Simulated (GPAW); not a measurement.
# O K edge of the forms of RbHO

How far does the O K near-edge structure depend on which form of RbHO is probed?

Each spectrum comes from a core-hole supercell calculation (GPAW, LDA, full core hole (charged cell), supercells with 5.8 to 5.9 Å between holes, Gaussian full width 0.9 eV up to 4 eV, rising linearly to 3.5 eV at 25 eV). Logs are left out.

### Step 1. The absorbers

| crystal | absorber's surroundings | own zero (eV) | rising edge (eV) | first and strongest maxima up to 24 eV above its own zero, eV (height) |
| --- | --- | --- | --- | --- |
| RbHO (Cmc2_1) | 1 H at 0.98 Å, 3 Rb at 2.85 to 2.90 Å, 2 Rb at 3.04 Å and 2 Rb at 3.28 Å (8-fold, site symmetry m) | 526.0 | 527.6 | 2.7 eV (2.43), 5.5 eV (2.08), 16.0 eV (0.80) and 22.3 eV (1.00) |
| RbHO (P2_1/m) | 1 H at 0.97 Å, 1 Rb at 2.78 Å, 4 Rb at 2.91 to 3.02 Å and 1 Rb at 3.31 Å (7-fold, site symmetry m) | 525.7 | 526.3 | 1.3 eV (1.88), 3.0 eV (1.75), 5.9 eV (1.60) and 8.5 eV (1.14) |

Volume per atom: 15.56 Å³ (Cmc2_1) and 16.68 Å³ (P2_1/m).

The rising edge is the photon energy at which the scaled intensity first reaches 0.6 (total-energy differences plus the lowest empty eigenvalue of the charged cell, less 8.8 eV, the free-atom term for the hole's spin); it carries a common error. In the free atom LDA prices this hole about 4 eV below PBE, which is itself good to a few eV.

### Step 2. The spectra

Energy from 525.7 eV, the lowest zero; each curve has a mean of 1 over its first 20 eV:

| E (eV) | RbHO Cmc2_1 | RbHO P2_1/m |
| --- | --- | --- |
| -2.00 | 0.00 | 0.00 |
| -1.25 | 0.00 | 0.00 |
| -0.50 | 0.00 | 0.01 |
| 0.25 | 0.02 | 0.26 |
| 1.00 | 0.15 | 1.60 |
| 1.75 | 0.55 | 1.14 |
| 2.50 | 1.84 | 1.43 |
| 3.25 | 2.26 | 1.70 |
| 4.00 | 1.79 | 1.24 |
| 4.75 | 1.63 | 0.85 |
| 5.50 | 2.02 | 1.44 |
| 6.25 | 1.86 | 1.46 |
| 7.00 | 1.38 | 1.06 |
| 7.75 | 1.20 | 0.98 |
| 8.50 | 1.11 | 1.14 |
| 9.25 | 0.92 | 0.96 |
| 10.00 | 0.67 | 0.73 |
| 10.75 | 0.55 | 0.70 |
| 11.50 | 0.57 | 0.74 |
| 12.25 | 0.60 | 0.76 |
| 13.00 | 0.64 | 0.76 |
| 13.75 | 0.64 | 0.77 |
| 14.50 | 0.66 | 0.87 |
| 15.25 | 0.73 | 1.01 |
| 16.00 | 0.79 | 1.06 |
| 16.75 | 0.79 | 0.99 |
| 17.50 | 0.74 | 0.86 |
| 18.25 | 0.73 | 0.76 |
| 19.00 | 0.76 | 0.72 |
| 19.75 | 0.83 | 0.72 |
| 20.50 | 0.89 | 0.74 |
| 21.25 | 0.95 | 0.76 |
| 22.00 | 0.99 | 0.79 |
| 22.75 | 1.00 | 0.81 |
| 23.50 | 0.98 | 0.82 |
| 24.25 | 0.94 | 0.81 |
| 25.00 | 0.91 | 0.80 |
| 25.75 | 0.90 | 0.79 |
| 26.50 | 0.90 | 0.77 |
| 27.25 | 0.90 | 0.75 |
| 28.00 | 0.89 | 0.73 |
| 28.75 | 0.86 | 0.70 |
| 29.50 | 0.81 | 0.67 |
| 30.25 | 0.77 | 0.65 |
| 31.00 | 0.73 | 0.63 |
| 31.75 | 0.70 | 0.62 |

### Step 3. Reading

After the best relative shift (up to 4 eV allowed) the shapes differ by 37 % r.m.s. (of the curve's own r.m.s. level). Between 0 and 20 eV on the axis shown, they part most near 1.2 eV, where RbHO (P2_1/m) is higher by 1.7. The rising edges span 1.3 eV, lowest for RbHO (P2_1/m). The computed edges of the forms differ. How much of a difference is left by the finite cells wasn't tested for these crystals. A K edge sees empty p states on the absorber.

 Lifetime broadening is put in by hand, and intensities beyond about 20 eV depend on it. Meshes are coarse enough for small ripples in RbHO (Cmc2_1) and RbHO (P2_1/m). All cells keep the holes under 6.5 Å apart, so shapes are probably not fully converged. The structures are entries of the Materials Project (computed), used as given.

Measured cost of this study's runs, whether or not they are used above (GPAW, LDA, RbHO, cutoff 500 eV), all on 4 MPI ranks of Arm Neoverse V2, shared host:

| run | atoms | k-mesh | spectrum's k-mesh | empty bands | core hole | wall time |
| --- | --- | --- | --- | --- | --- | --- |
| SCF | 6 | 6×6×5 | – | – | – | 20 s |
| SCF | 12 | 3×3×3 | – | – | – | 15 s |
| core-level spectrum | 12 | 3×3×3 | 4×4×4 | 122 | FCH | 1.8 min |
| SCF | 6 | 7×7×6 | – | – | – | 24 s |
| SCF | 12 | 4×3×3 | – | – | – | 19 s |
| core-level spectrum | 12 | 4×3×3 | 4×4×4 | 114 | FCH | 2.2 min |

[Hosts, paths, dates, database ids (printed as entryN), source tags and the programs' standing remarks are cut or masked in the printed files.]
